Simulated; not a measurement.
## Effective band structure of Li2Ga

Aim: the bands of Li2Ga unfolded onto the small cell's zone, to see what the superstructure does to them.

Method: DFT, LDA, plane-wave PAW, default files, scalar-relativistic, in the first sound run; inputs show where later runs differ.

## Step 1: The structure

It takes space group Cmcm (No. 63, orthorhombic). The conventional cell has a = 4.562 Å, b = 9.542 Å, c = 4.364 Å, α = 90.00°, β = 90.00°, γ = 90.00°. Nearest to Ga lie 2 Ga at 2.62 Å and 6 Li at 2.70 to 2.86 Å. Li has 4 Ga at 2.70 to 2.86 Å and 4 Li at 2.71 to 2.72 Å nearest. Nearest to Li lie 6 Li at 2.71 to 2.75 Å and 2 Ga at 2.77 Å. Farther neighbours are not listed.

As a file:

```cif
data_structure
_symmetry_space_group_name_H-M 'Cmcm'
_symmetry_Int_Tables_number 63
_cell_length_a 4.5620
_cell_length_b 9.5420
_cell_length_c 4.3640
_cell_angle_alpha 90.000
_cell_angle_beta 90.000
_cell_angle_gamma 90.000
_cell_volume 189.97
loop_
_atom_site_label
_atom_site_type_symbol
_atom_site_symmetry_multiplicity
_atom_site_Wyckoff_symbol
_atom_site_fract_x
_atom_site_fract_y
_atom_site_fract_z
_atom_site_occupancy
Ga1 Ga 4 c 0.50000 0.42370 0.75000 1
Li1 Li 4 c 0.00000 0.24300 0.75000 1
Li2 Li 4 c 0.50000 0.08800 0.75000 1
```

## Step 2: Unfolding onto the small cell

The supercell folds the bands of 6 small cells together. Projecting each state on the small cell's wave vectors undoes that and gives the initial-state part of what angle-resolved photoemission maps, without matrix elements.

input.yaml

```yaml
crystal:
  lattice:
    - [2.281, -4.771, 0.0]
    - [2.281, 4.771, 0.0]
    - [0.0, 0.0, 4.364]
  atoms:
    - { symbol: Ga, position: [0.0763, 0.9237, 0.25] }
    - { symbol: Ga, position: [0.9237, 0.0763, 0.75] }
    - { symbol: Li, position: [0.757, 0.243, 0.25] }
    - { symbol: Li, position: [0.243, 0.757, 0.75] }
    - { symbol: Li, position: [0.412, 0.588, 0.25] }
    - { symbol: Li, position: [0.588, 0.412, 0.75] }
kpoints:
  mp_grid: { grid: [8, 8, 8] }
  band_path:
    path:
      - [[0.0, 0.0, 0.0], [-0.5, 0.5, 0.0], [-0.307144, 0.692856, 0.0]]
      - [[0.307144, 0.307144, 0.0], [0.0, 0.0, 0.0], [0.0, 0.0, 0.5], [0.307144, 0.307144, 0.5]]
      - [[-0.307144, 0.692856, 0.5], [-0.5, 0.5, 0.5], [-0.5, 0.5, 0.0]]
      - [[0.0, 0.0, 0.0], [0.0, 0.5, 0.0], [0.0, 0.5, 0.5]]
    npoints: 5
scf:
  occupations: { method: fermi_dirac, width: 0.05 }
  n_extra_bands: 10
hamiltonian:
  xc: lda
  pseudopotentials: { kind: paw }
output:
  forces: true
  stress: true
  dos:
    projected: true
    de: 0.05
    e_range: [-30, 12]
    nscf_kmesh: { grid: [12, 12, 12] }
  fatbands: true
  eigenstates:
    kpoints:
      - [0.0, 0.0, 0.0]
      - [-0.125634, 0.125634, 0.0]
      - [-0.251268, 0.251268, 0.0]
      - [-0.376902, 0.376902, 0.0]
      - [0.497464, -0.497464, 0.0]
      - [0.37183, -0.37183, 0.0]
      # [... 44 more points ...]
      - [0.42358033, -0.06881367, -0.35730267]
      - [0.46510067, -0.02729383, -0.44034283]
    e_range: [-9.0, 4.0]
    unfold: { supercell_matrix: [[-1, 1, -1], [2, 1, 2], [1, 0, -1]] }
  write_density: true
  write_potential: true
  elf: true
  volumetric_format: npy
```

Launch:

```bash
> dft run input.yaml --threads 4 --pin off --max-ram 10240MiB --backend cpu --events-out ev --progress --plain --runs-dir out
```

Numbers of over 12 decimals in the logs are rounded to 6 here.

What it wrote:

```text
scf.n_extra_bands = 10 over 19 filled bands (N_el = 38.0): the run solves 29 bands
Engine: dft, aarch64-unknown-linux-gnu
Pseudopotentials: kind: paw
Pseudopotential: Ga, paw, valence charge 13, recommended cutoff 420 eV (normal), Ga.paw
Pseudopotential: Li, paw, valence charge 3, recommended cutoff 420 eV (normal), Li.paw
Functional definition: SPW92
  exchange = slater_x
  correlation = pw_c
Crystal: 6 atoms, lattice volume = 94.984 Å³
Basis set: ecut = 420 eV, 1867 PW (Γ)
Bands: 29, of which v1, the nominal top of the filled ones, is band 19 counted from 1 (18 counted from 0)
Symmetry: 8 space group operations
Space group: Cmcm (ITA 63), of the structure as read, at distance tolerance 4.6e-5 Å
k-points: 105 of 512
Non-local potential: Ga, projectors of the file, l = 0: 2, l = 1: 2, l = 2: 3, l = 3: 1
Non-local potential: Li, projectors of the file, l = 0: 3, l = 1: 2, l = 2: 1
PAW form: soft (Blöchl's): semilocal exchange-correlation on the pseudo side does not see the compensation charge
PAW frozen core: Ga, regenerated for the run's functional, and the local potential with it (the file was generated under x = pbe(κ = 0.804, μ = 0.219515), c = pbe(β = 0.066725))
PAW one-centre angular grid: Ga, 590 points (default); XC on 64 Gauss nodes
PAW one-centre angular grid: Li, 110 points (default); XC on 64 Gauss nodes
Initial density: superposition of atomic densities (neutral atoms: chi_scale 0, normalization atom), corrected by the library's trained network
Initial wavefunctions: pseudopotential atomic-orbital guess
Functional: x = slater, c = lda
SCF iter   1: F=—  HF=-8222.491641 eV  |F-HF|=—  |Δ(HF+E_count)|=         —  Δρ=6.55e-3  dr2=4.40e-2  ethr=1.77e-3  ⟨swp⟩=5.8  Hψ=12970  notcnv=0  defer=82
preconditioner: auto → Kerker (q_TF=auto, 2.342 Å⁻¹)  [metal: Δε(μ)=0.013 eV  Ē_g=15.804 eV  σ=0.050 eV  W_gap=0.07  n_scr=20 (ndim 8)  ℏωp=20.9 eV  f_vac=0.000  D(μ)=2.12/eV (n_scr^D=12)]
SCF iter   2: F=—  HF=-8222.467417 eV  |F-HF|=—  |Δ(HF+E_count)|=   2.42e-2  Δρ=3.25e-3  dr2=1.61e-2  ethr=1.16e-4  ⟨swp⟩=2.3  Hψ=6447  notcnv=0  defer=311
SCF iter   3: F=—  HF=-8222.460244 eV  |F-HF|=—  |Δ(HF+E_count)|=   7.17e-3  Δρ=6.69e-4  dr2=9.55e-4  ethr=4.25e-5  ⟨swp⟩=2.0  Hψ=5403  notcnv=0  defer=311
SCF iter   4: F=—  HF=-8222.460034 eV  |F-HF|=—  |Δ(HF+E_count)|=   2.09e-4  Δρ=5.07e-4  dr2=2.83e-4  ethr=2.51e-6  ⟨swp⟩=2.0  Hψ=4127  notcnv=0  defer=311
SCF iter   5: F=—  HF=-8222.459842 eV  |F-HF|=—  |Δ(HF+E_count)|=   1.92e-4  Δρ=1.02e-4  dr2=1.33e-5  ethr=7.46e-7  ⟨swp⟩=2.0  Hψ=4284  notcnv=0  defer=311
SCF iter   6: F=—  HF=-8222.459841 eV  |F-HF|=—  |Δ(HF+E_count)|=   1.88e-6  Δρ=2.71e-5  dr2=1.17e-6  ethr=3.50e-8  ⟨swp⟩=2.2  Hψ=3401  notcnv=0  defer=311
SCF iter   7: F=-8222.459840 eV  HF=-8222.459840 eV  |F-HF|=8.29e-9  |Δ(HF+E_count)|=   3.46e-7  Δρ=5.80e-6  dr2=4.38e-8  ethr=2.63e-10  ⟨swp⟩=10.4  Hψ=21043  notcnv=0
SCF 1 converged in 7 iterations: F = -8222.459840 eV  dr2 = 4.38e-8
  greatest PAW one-centre occupation: 1.000 electrons in one spin orbital (limit 2), on the Li atom at site 3 (counted from 0), in its partial waves of l = 0
NSCF: frozen V_eff on 49 k-points
NSCF: frozen V_eff on 301 k-points
[...]
SCF converged after 7 iterations
Free energy (F): -8222.459840 eV
Harris-Foulkes:  -8222.459840 eV  (|F-HF|=8.29e-9)
Internal energy: -8222.442575 eV  (E = F + TS)
E sigma→0 (E₀):  -8222.451208 eV
Entropy (-TS):   -0.017265 eV (-2.878 meV/atom)
Fermi energy:    4.749839 eV
--- Per-component energies (eV) ---
  E_band       = -501.310651
  E_kinetic    = 319.388968
  E_local      = -4934.107632  (includes V_loc(G=0)·N_el)
  E_nonlocal   = 716.161456
  E_hartree    = 2217.415443
  E_xc         = -180.134201
  E_vxc        = -172.442825  (∫ρ·V_xc dr)
  E_paw        = -3894.654309  (= ΣΔE_a)
  E_vpaw       = -865.145500  (= ΣTr[D̂ρ^β])
  E_aug_tail   = -0.000185  (compensation charges beyond the density's cutoff)
  E_ewald      = -2469.969075
  E_core_change = 3.456960  (= ΣΔE_core)
  E_smearing   = -0.017265  (= −TS)
  E_closure    = -0.000000  (closes the sum)
  Σ components = -8222.459840   (vs F -8222.459840, Δ=0.00e0)
--- Forces (eV/Å), atoms counted from 1 ---
  atom   1  Ga     0.00000000     0.04817257     0.00000000
  atom   2  Ga    -0.00000000    -0.04817257    -0.00000000
  atom   3  Li     0.00000000    -0.09924258    -0.00000000
  atom   4  Li    -0.00000000     0.09924258     0.00000000
  atom   5  Li    -0.00000000    -0.07526424    -0.00000000
  atom   6  Li     0.00000000     0.07526424     0.00000000
  max |Σ_I F_I| component: 2.78e-17 eV/Å
--- Stress (GPa, compression-positive) ---
       -3.518746       0.000000      -0.000000
        0.000000      -3.685977       0.000000
       -0.000000       0.000000      -3.875299
  P = ⅓ Tr σ = -3.6933 GPa (-36.933 kbar)
--- Band table (eV; the first three rows and the last of 105) ---
  k-point 0: bands = [... 15 lower, 1.7260, 3.4872, 3.8470, 4.3907, 5.7333, 6.5121, 7.2580, 7.7647, ... 6 higher]
  k-point 1: bands = [... 15 lower, 1.3049, 3.4383, 3.9086, 4.5170, 5.8444, 7.1634, 7.2392, 7.5366, ... 6 higher]
  k-point 2: bands = [... 15 lower, 0.3335, 3.5879, 4.0794, 4.8916, 6.1629, 6.9400, 7.0429, 8.0834, ... 6 higher]
  k-point 104: bands = [... 15 lower, -1.3361, 2.1616, 2.1616, 5.2751, 5.2751, 7.6805, 7.6805, 11.5876, ... 6 higher]
```

The job ended after 14 s (4 threads of Arm Neoverse V1, shared host; peak memory 0.71 GiB).

Reading the cycles: dr2 is the Hartree energy of the density residual (eV), the measure of convergence; HF is the Harris–Foulkes estimate of the energy, which meets the free energy F at convergence.

This step gave:

```
free energy                                    : -8222.4598 eV
energy at zero smearing                        : -8222.4512 eV
smearing term TS                               : 0.01727 eV
Fermi energy                                   : 4.750 eV
symmetry operations                            : 8
pressure                                       : -3.693 GPa
zero of energy                                 : Fermi level
share of occupied states in no projected shell : 0.0098 of the occupied states in the window
DOS at the Fermi level                         : 1.390 states/eV/cell
```

A(k,E), total over k along the path and E. Zero: Fermi level.

Values in eV⁻¹, 12 rows by 16 columns, each cell a mean:
```
0.08 0.08 0.19 0.16 0.33 0.49 0.15 0.03 0.07 0.04 0.29 0.92 0.86 0.19 0.75 0.56
0.02 0.09 0.09 0.11 0.23 0.09 0.01 0.02 0.01 0.01 0.15 0.51 0.57 0.04 0.24 0.05
0.02 0.05 0.07 0.05 0.31 0.08 0.01 0.02 0.01 0.01 0.13 0.24 0.09 0.03 0.38 0.05
0.06 0.02 0.28 0.07 0.10 0.47 0.04 0.03 0.06 0.01 0.21 0.15 0.12 0.05 0.16 0.43
0.01 0.01 0.05 0.01 0.06 0.40 0.26 0.05 0.03 0.06 0.18 0.03 0.03 0.02 0.06 0.49
0.00 0.01 0.05 0.00 0.01 0.04 0.29 0.03 0.02 0.22 0.09 0.01 0.01 0.01 0.02 0.04
0.02 0.03 0.22 0.00 0.01 0.01 0.02 0.03 0.01 0.02 0.01 0.01 0.00 0.00 0.01 0.01
0.06 0.38 0.02 0.03 0.08 0.04 0.11 0.07 0.01 0.01 0.04 0.02 0.01 0.04 0.04 0.03
0.01 0.11 0.00 0.01 0.00 0.07 0.05 0.01 0.01 0.13 0.05 0.01 0.04 0.02 0.00 0.06
0.01 0.01 0.00 0.00 0.00 0.05 0.11 0.01 0.01 0.25 0.00 0.00 0.04 0.00 0.00 0.06
0.09 0.12 0.00 0.00 0.01 0.01 0.17 0.28 0.22 0.22 0.03 0.03 0.02 0.01 0.03 0.02
0.63 0.17 0.03 0.00 0.00 0.00 0.01 0.39 0.53 0.01 0.01 0.03 0.00 0.00 0.03 0.00
```
Columns: k along the path (Å⁻¹) from 0 to 9.22 (not evenly spaced); rows upwards: E (eV) from -8.69 to 2.69.

The electronic bands at the labelled points (eV, zero at the Fermi level; # counts the bands kept):

```
          point     #2     #3     #4     #5     #6    #7    #8    #9
              Γ  -3.02  -1.25  -0.89  -0.35   0.99  1.77  2.52  3.02
0.40 of the way  -3.89  -1.02  -0.93   0.13   1.94  2.07  2.30  3.33
              Y  -4.95  -1.48  -0.27   1.35   1.47  1.69  2.61  4.47
0.40 of the way  -4.84  -2.03  -0.17   1.37   1.64  1.88  3.02  3.06
             C0  -4.25  -3.05   0.09   0.89   0.96  1.52  2.50  3.04
     jump to Σ0  -4.25  -3.05   0.09   0.89   0.96  1.52  2.50  3.04
0.60 of the way  -3.09  -2.05  -0.90  -0.29  -0.10  1.71  4.51  4.80
              Γ  -3.02  -1.25  -0.89  -0.35   0.99  1.77  2.52  3.02
0.60 of the way  -4.84  -1.03  -0.57   0.37   1.59  1.95  2.08  3.17
              Z  -6.41  -0.45  -0.45   1.31   1.31  1.51  1.51  3.24
0.40 of the way  -6.20  -0.90  -0.90  -0.37  -0.37  1.66  1.66  3.47
             A0  -5.83  -2.04  -2.04  -1.55  -1.55  3.38  3.38  4.98
     jump to E0  -5.83  -2.04  -2.04  -1.55  -1.55  3.38  3.38  4.98
0.60 of the way  -6.01  -2.49  -2.49  -0.25  -0.25  4.01  4.01  5.49
              T  -6.08  -2.58  -2.58   0.53   0.53  2.94  2.94  6.85
0.40 of the way  -5.05  -2.75  -1.27  -0.74   2.34  2.35  3.87  5.28
              Y  -4.95  -1.48  -0.27   1.35   1.47  1.69  2.61  4.47
      jump to Γ  -3.02  -1.25  -0.89  -0.35   0.99  1.77  2.52  3.02
0.60 of the way  -3.62  -2.16  -0.85  -0.62   0.90  1.91  3.41  4.76
              S  -4.02  -2.54  -1.19  -0.05   1.48  2.24  2.37  3.95
0.40 of the way  -4.06  -2.64  -1.46  -1.13   0.29  3.01  3.32  4.30
              R  -5.84  -2.00  -2.00  -1.24  -1.24  2.07  2.07  6.28
```

Of the projections kept (Ga s, Ga p, Li s, not projected), the largest for each band there; the rest of the weight can lie on other orbitals:

```
point         #2         #3         #4                  #5                  #6         #7         #8                  #9
    Γ  Ga s 0.71  Ga p 0.91  Ga p 0.67           Ga p 0.95           Ga p 0.59  Li s 0.44  Li s 0.62           Li s 0.56
    Y  Li s 0.43  Ga p 0.94  Ga p 0.95           Ga s 0.51           Ga p 0.71  Ga p 0.34  Li s 0.48           Ga p 0.97
   C0  Ga s 0.35  Ga p 0.64  Ga p 0.98           Ga p 0.49           Ga p 0.72  Ga p 0.47  Ga p 0.62  not projected 1.00
   Σ0  Ga s 0.35  Ga p 0.64  Ga p 0.98           Ga p 0.49           Ga p 0.72  Ga p 0.47  Ga p 0.62  not projected 1.00
    Γ  Ga s 0.71  Ga p 0.91  Ga p 0.67           Ga p 0.95           Ga p 0.59  Li s 0.44  Li s 0.62           Li s 0.56
    Z  Ga s 0.49  Ga p 0.88  Ga p 0.88  not projected 0.43  not projected 0.43  Ga p 0.96  Ga p 0.96  not projected 0.99
```

Peaks of A(k,E) at the labelled points: for each region the eleven nearest the zero at most, each over 6 % of that point's highest, and the highest may be left out; weight and spread sum the levels within three half widths or 0.3 eV, so near peaks share levels. Peaks of the spectral function:

```
point  weight on  E (eV)  A (1/eV)  weight near the peak  rms spread of levels (eV)
    Γ      total   -8.15      2.51                 0.791                          0
    Γ      total   -0.89     0.347                 0.108                          0
    Γ      total    2.51     0.189                 0.059                          0
    H      total   -4.95      0.13                 0.041                          0
    H      total   -0.27     0.285                 0.089                          0
    H      total    1.35     0.261                 0.081                       0.03
    H      total    1.69     0.159                 0.046                      0.064
    H      total    2.61     0.353                  0.11                          0
    N      total   -6.01     0.294                 0.084                          0
    N      total   -5.69     0.309                  0.09                          0
    N      total   -1.85     0.215                 0.062                      0.123
    N      total   -1.23     2.448                 0.904                      0.044
    N      total    2.07     2.117                 0.676                      0.014
    P      total   -0.97     0.189                 0.079                      0.067
    P      total    0.49     0.335                 0.099                          0
    P      total    2.01     1.837                  0.63                      0.079
    P      total    2.49     2.878                 0.954                      0.095
```

The DOS has structure finer than the step of the table below, so its rows give means over 1 eV, whole bins alone (the curve runs from -16.1 to 6.53 eV). Peaks (eV: height): total -14.4: 74.0; Ga 4p -4.1: 0.387, -2.5: 1.43, -1.0: 2.18, 2.1: 1.24; Ga 4s -7.7: 1.47, -4.1: 0.552, 2.1: 0.643; Li 2s -7.7: 0.542, 2.2: 0.918, 3.3: 0.740, 4.1: 0.745; Li 2p* 2.1: 0.679, 3.4: 1.15, 6.0: 1.53.

* holds the states left over by the projection beside any projected weight of its own. The DOS by E, zero at the Fermi level; means over each step; values in states/eV/cell:

```
E (eV)  total    Ga 4p    Ga 4s    Li 2s   Li 2p*    Ga 3d
   -15   5.55  0.00565  0.00533  0.00383        0     5.54
   -14   14.4   0.0114  0.00585  0.00594        0     14.4
   -13      0        0        0        0        0        0
   -12      0        0        0        0        0        0
   -11      0        0        0        0        0        0
   -10      0        0        0        0        0        0
    -9      0        0        0        0        0        0
    -8  0.807   0.0644    0.499    0.239  0.00207  0.00252
    -7  0.909    0.155    0.582    0.166  0.00339  0.00254
    -6  0.602    0.155    0.375   0.0665  0.00318  0.00176
    -5  0.784    0.220    0.438    0.117  0.00627  0.00211
    -4  0.813    0.270    0.412    0.120  0.00930  0.00119
    -3  0.674    0.427   0.0813    0.159  0.00659   8.1e-4
    -2   1.91     1.42   0.0903    0.349   0.0447  0.00309
    -1   2.54     1.99    0.109    0.288    0.142  0.00416
     0   1.59     1.21   0.0643    0.167    0.146  0.00234
     1  0.953    0.623   0.0808   0.0859    0.162  0.00128
     2   2.11    0.772    0.378    0.521    0.433  0.00417
     3   2.29    0.633    0.235    0.682    0.739  0.00336
     4   2.42    0.525    0.155    0.673     1.07  0.00235
     5   2.47    0.551    0.103    0.614     1.19  0.00181
     6   2.53    0.468   0.0898    0.646     1.32  0.00140
```

Sums over each group's atoms; a table of it gives point samples, which can step over narrow peaks. Table of DOS of the group by E, zero at the Fermi level; values in states/eV:

```
E (eV)  Ga1: Ga 4p  Ga1: Ga 4s  Li3: Li 2s  Li5: Li 2s  Ga1: Ga 3d
    -9           0           0           0           0           0
    -8      0.0338       0.344       0.129       0.142     0.00167
    -7       0.155       0.541      0.0726      0.0773     0.00228
    -6       0.156       0.372      0.0334      0.0304     0.00175
    -5       0.195       0.414      0.0705      0.0188     0.00214
    -4       0.363       0.499       0.111      0.0601     0.00126
    -3       0.159      0.0203      0.0168      0.0588      2.8e-4
    -2        1.36      0.0860       0.170       0.182     0.00307
    -1        2.14       0.114       0.148       0.162     0.00445
     0        1.07      0.0596      0.0729      0.0639     0.00205
     1       0.636      0.0794      0.0467      0.0384     0.00126
     2       0.906       0.471       0.153       0.404     0.00504
     3       0.621       0.199       0.200       0.416     0.00311
     4       0.526       0.154       0.310       0.392     0.00234
     5       0.578       0.105       0.251       0.361     0.00180
     6       0.506      0.0957       0.317       0.373     0.00148
```

Simulated valence spectra by photon energy, shown to 13 eV, since a deeper line would dwarf them at some energies; the 100 % can be that line's tail at the edge; this run's widths, added to any smearing of the DOS itself: Gaussian 0.2 eV, Lorentzian 0.1 eV plus 0.03 an eV of depth. Table of intensity by binding energy, zero at the Fermi level; values in % of the maximum within 13 eV:

```
binding energy (eV)  21.2 eV  100 eV  1486.7 eV  5950 eV
               -1.0     1.32   0.995       1.52     1.17
               -0.5     2.78    1.13       2.18     2.00
                0.0     31.9    2.59       13.9     17.6
                0.5     88.5    5.34       36.0     46.4
                1.0     99.7    6.06       41.2     54.1
                1.5     90.1    5.78       37.5     49.8
                2.0     73.2    5.06       28.8     38.2
                2.5     69.2    4.99       26.3     35.4
                3.0     18.2    2.80       9.87     14.5
                3.5     9.88    3.25       13.7     27.7
                4.0     20.9    5.03       26.3     57.0
                4.5     21.2    5.61       28.6     63.1
                5.0     15.4    5.33       24.8     54.1
                5.5     10.8    5.12       21.6     46.3
                6.0     10.9    5.52       22.4     47.8
                6.5     12.3    6.23       24.9     53.7
                7.0     15.2    7.42       30.2     66.4
                7.5     22.1    9.70       41.9     96.1
                8.0     14.3    7.99       23.5     47.9
                8.5     2.61    6.73       9.68     10.3
                9.0     1.05    7.64       8.86     5.51
                9.5    0.616    9.14       9.85     4.41
               10.0    0.422    11.3       11.7     4.29
               10.5    0.315    14.3       14.6     4.70
               11.0    0.247    18.7       19.0     5.62
               11.5        -    25.6       25.8     7.28
               12.0        -    37.2       37.4     10.2
               12.5        -    59.0       59.1     15.8
```

Maxima picked by a test of local sharpness, so broad peaks and shoulders can be missing; peaks within 0.45 eV of a curve's cut are left out. Valence peaks, by row:

```
photon energy (eV)  binding energy (eV)  height (% of the maximum within 13 eV)  main shell  its share (%)
              21.2                 7.65                                   23.65       Li 2s          73.77
              21.2                  4.1                                   22.22       Ga 4p          60.12
              21.2                 2.45                                   70.36       Ga 4p           69.6
              21.2                    1                                     100       Ga 4p          82.57
               100                 14.4                                    2568       Ga 3d            100
               100                 7.65                                   10.11       Ga 3d          52.35
              1487                 14.4                                    2565       Ga 3d          99.97
              1487                  7.6                                   43.49       Ga 4s          82.09
              1487                 2.45                                   26.72       Ga 4p           76.4
              1487                    1                                   41.33       Ga 4p          83.29
              5950                 14.4                                   670.8       Ga 3d          99.73
              5950                  7.6                                     100       Ga 4s          95.78
              5950                 4.55                                   63.19       Ga 4s          89.68
              5950                 2.45                                   35.83       Ga 4p          67.08
              5950                 1.05                                   54.32       Ga 4p          74.47
```

[end of part 1 of 3]

[Logs are printed without paths, hosts, clocks, repeated set-up lines and the standing remarks that a program may print on its own settings, such as how far it seeks lower states.]

[Hosts, paths, dates, database ids (printed as entryN), source tags and the programs' standing remarks are cut or masked in the printed files.]

[Maps of the electrostatic potential energy from the program leave out the sawtooth potential of an applied field or a dipole correction, so their vacuum need not be flat; work functions include it.]
